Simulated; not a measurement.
System: CrCuO2, space group R-3m.

The structure is trigonal, space group R-3m (No. 166). The conventional cell has a = 2.973 Å, b = 2.973 Å, c = 17.100 Å, α = 90.00°, β = 90.00°, γ = 120.00°. Nearest to Cr lie 6 O at 1.99 Å. Nearest to Cu lie 2 O at 1.85 Å. O has 1 Cu at 1.85 Å and 3 Cr at 1.99 Å nearest. Farther neighbours and most contacts between anions are not listed.

```yaml
crystal:
  lattice:
    - [1.48670, 0.85835, 5.70000]
    - [-2.97340, 1.71669, 11.40000]
    - [-1.48670, -0.85835, 11.40000]
  atoms:
    - { symbol: Cr, position: [0.50000, 0.00000, 0.50000] }
    - { symbol: Cr, position: [0.50000, 0.50000, 0.50000] }
    - { symbol: Cu, position: [0.00000, 0.00000, 0.00000] }
    - { symbol: Cu, position: [0.00000, 0.50000, 0.00000] }
    - { symbol: O, position: [0.10792, 0.00000, 0.10792] }
    - { symbol: O, position: [0.10792, 0.50000, 0.10792] }
    - { symbol: O, position: [0.89208, 0.00000, 0.89208] }
    - { symbol: O, position: [0.89208, 0.50000, 0.89208] }
```

Computed with an electronic-structure code: PBE with U = 3.5 eV on Cr d and U = 6 eV on Cu d; plane-wave spin-polarised DFT, collinear, default PAW files, self-consistent single point. Run with cutoff 420 eV, 10×5×10 k-mesh, Fermi-Dirac occupations, smearing width 0.1 eV, initial order antiferro q=(0,1/2,1/2) +--+, supercell matrix ([1, 0, 0], [0, 2, 0], [0, 1, 1]), starting moments 3 -3 -1 1 0 0 0 0 μB. Functional: PBE with U = 3.5 eV on Cr d and U = 6 eV on Cu d. The cell is a database entry; whether it is the phase that this substance takes at low temperature was not checked, so the results belong to this structure alone.

In doubt: warnings of the run leave room for a lower electronic state, so energies may not be the lowest and differences between runs may mislead.

Predict the site moment.

Opposed moments of equal size cancel, so the cell has no net moment. Symmetry leaves 3 kinds of site among the 8 atoms, and equivalent atoms carry values of equal size. Of the site moment by atom, the largest in size is 2.45 μB, on Cr1.

Site moment by atom:

| atom | site moment (μB) |
| --- | --- |
| Cr1 | 2.45 |
| Cr2 | -2.45 |
| Cu3 | 0.01 |
| Cu4 | -0.01 |
| O5 | 0.01 |
| O6 | -0.01 |
| O7 | 0.01 |
| O8 | -0.01 |

Run time: 31 s on 2 threads of Intel Xeon Platinum 8488C (Sapphire Rapids), shared host (SCF, PBE+U, spin-polarised, CrCuO2, 8 atoms, k-mesh 10×5×10, cutoff 420 eV).

[Logs and program files are shortened in this print: banners, set-up blocks, solver, clock and traceback lines can be left out without a mark of their own.]

[Logs are printed without paths, hosts, clocks, repeated set-up lines and the standing remarks that a program may print on its own settings, such as how far it seeks lower states.]

[Hosts, paths, dates, database ids (printed as entryN), source tags and the programs' standing remarks are cut or masked in the printed files.]

[Where a cell is said to come from a database of computed structures, the database is the Materials Project.]
